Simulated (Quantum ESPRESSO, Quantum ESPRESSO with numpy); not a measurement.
# Na2S: Seebeck coefficient, 300 K against p-type doping, fitted and tested on a withheld row

The database entry behind the starting cell differs from later determinations by our own check (about 0.15 % long), so it need not match the best structure at ambient conditions.

System: Na2S, 2 Na and 1 S in the cell, space group Fm-3m. Cell as run: a = 4.629, b = 4.629, c = 4.629 Å, angles 60.0, 60.0, 60.0°, 3 atoms. From the study “Carriers in Na2S”.

Method: DFT PBEsol, scalar-relativistic, plane waves, PseudoDojo norm-conserving pseudopotentials (Quantum ESPRESSO 7.5). Settings shared by all rows: cutoff 88 Ry. Semilocal functionals usually give gaps that are too small, and light masses that are too light along with them. Without spin–orbit coupling the valence top is threefold; the coupling would split off one band and change the heavy-hole masses.

Mean of the diagonal.

Results; the value marked ? is withheld:

```csv
p-type doping (cm⁻³),"Seebeck coefficient, 300 K (μV/K)"
1.000e17,988.1
1.000e18,789.7
3.000e18,695.1
1.000e19,591.4
3.000e19,496.9
1.000e20,393.8
3.000e20,300.9
1.000e21,?
```

Q: Fit the rows given and predict the Seebeck coefficient, 300 K at p-type doping = 1.000e21 cm⁻³.

**Law.** For a non-degenerate semiconductor the Seebeck coefficient moves by (k/e) ln 10 = 198 μV/K for each decade of carriers, a straight line in log10 n. Only rows with |S| over 200 μV/K (a picked bound, near the onset of degeneracy) and past any maximum of |S| are used. In symbols, S = c0 + c1 log10 n, with Seebeck coefficient, 300 K in μV/K.

**Fit.** Least squares on 7 rows: the means are 18.9187 for log10 n and 607.986 for the value; the sums about the means are Sxx = 8.63634 and Sxy = -1708.24. So c1 = Sxy/Sxx = -197.797 and c0 = 607.986 − c1 × 18.9187 = 4350.05.

```csv
p-type doping (cm⁻³),log10 n,computed,fit,computed − fit
1.000e17,17,988.1,987.50,0.60
1.000e18,18,789.7,789.70,0.00
3.000e18,18.477,695.1,695.35,-0.25
1.000e19,19,591.4,591.91,-0.51
3.000e19,19.477,496.9,497.56,-0.66
1.000e20,20,393.8,394.11,-0.31
3.000e20,20.477,300.9,299.76,1.14
```

The slope is -198 μV/K a decade, 100 % of the non-degenerate 198.

**Prediction.** At p-type doping = 1.000e21 cm⁻³, log10 n = 21, so the law predicts 196.31 μV/K. The computed value is 203.4 μV/K, 7.09 above the prediction (3.6 % of it). The row lies beyond the fitted rows, so this is an extrapolation. The miss is 12 times the rms residual of the fit, 0.60.

Measured cost of this study's runs, whether or not they are used above (Quantum ESPRESSO's pw.x, PBEsol, Na2S, 3 atoms, cutoff 88 Ry), all on 4 MPI ranks of Intel Xeon Platinum 8559C (Emerald Rapids), shared host:

| run | k-mesh | dense mesh | wall time |
| --- | --- | --- | --- |
| SCF | 6×6×6 | – | 6.6 s |
| SCF | 8×8×8 | – | 20 s |
| states at fixed density | 16×16×16 | 16×16×16 | 45 s |
| bands at fixed density | – | – | 23 s |

Each time is that of one step. Some steps read the files of earlier runs, which need not all be listed here.

[Launcher and loader lines and one remark on files are left out of these logs.]

[Logs are printed without paths, hosts, clocks, repeated set-up lines and the standing remarks that a program may print on its own settings, such as how far it seeks lower states.]

[Hosts, paths, dates, database ids (printed as entryN), source tags and the programs' standing remarks are cut or masked in the printed files.]
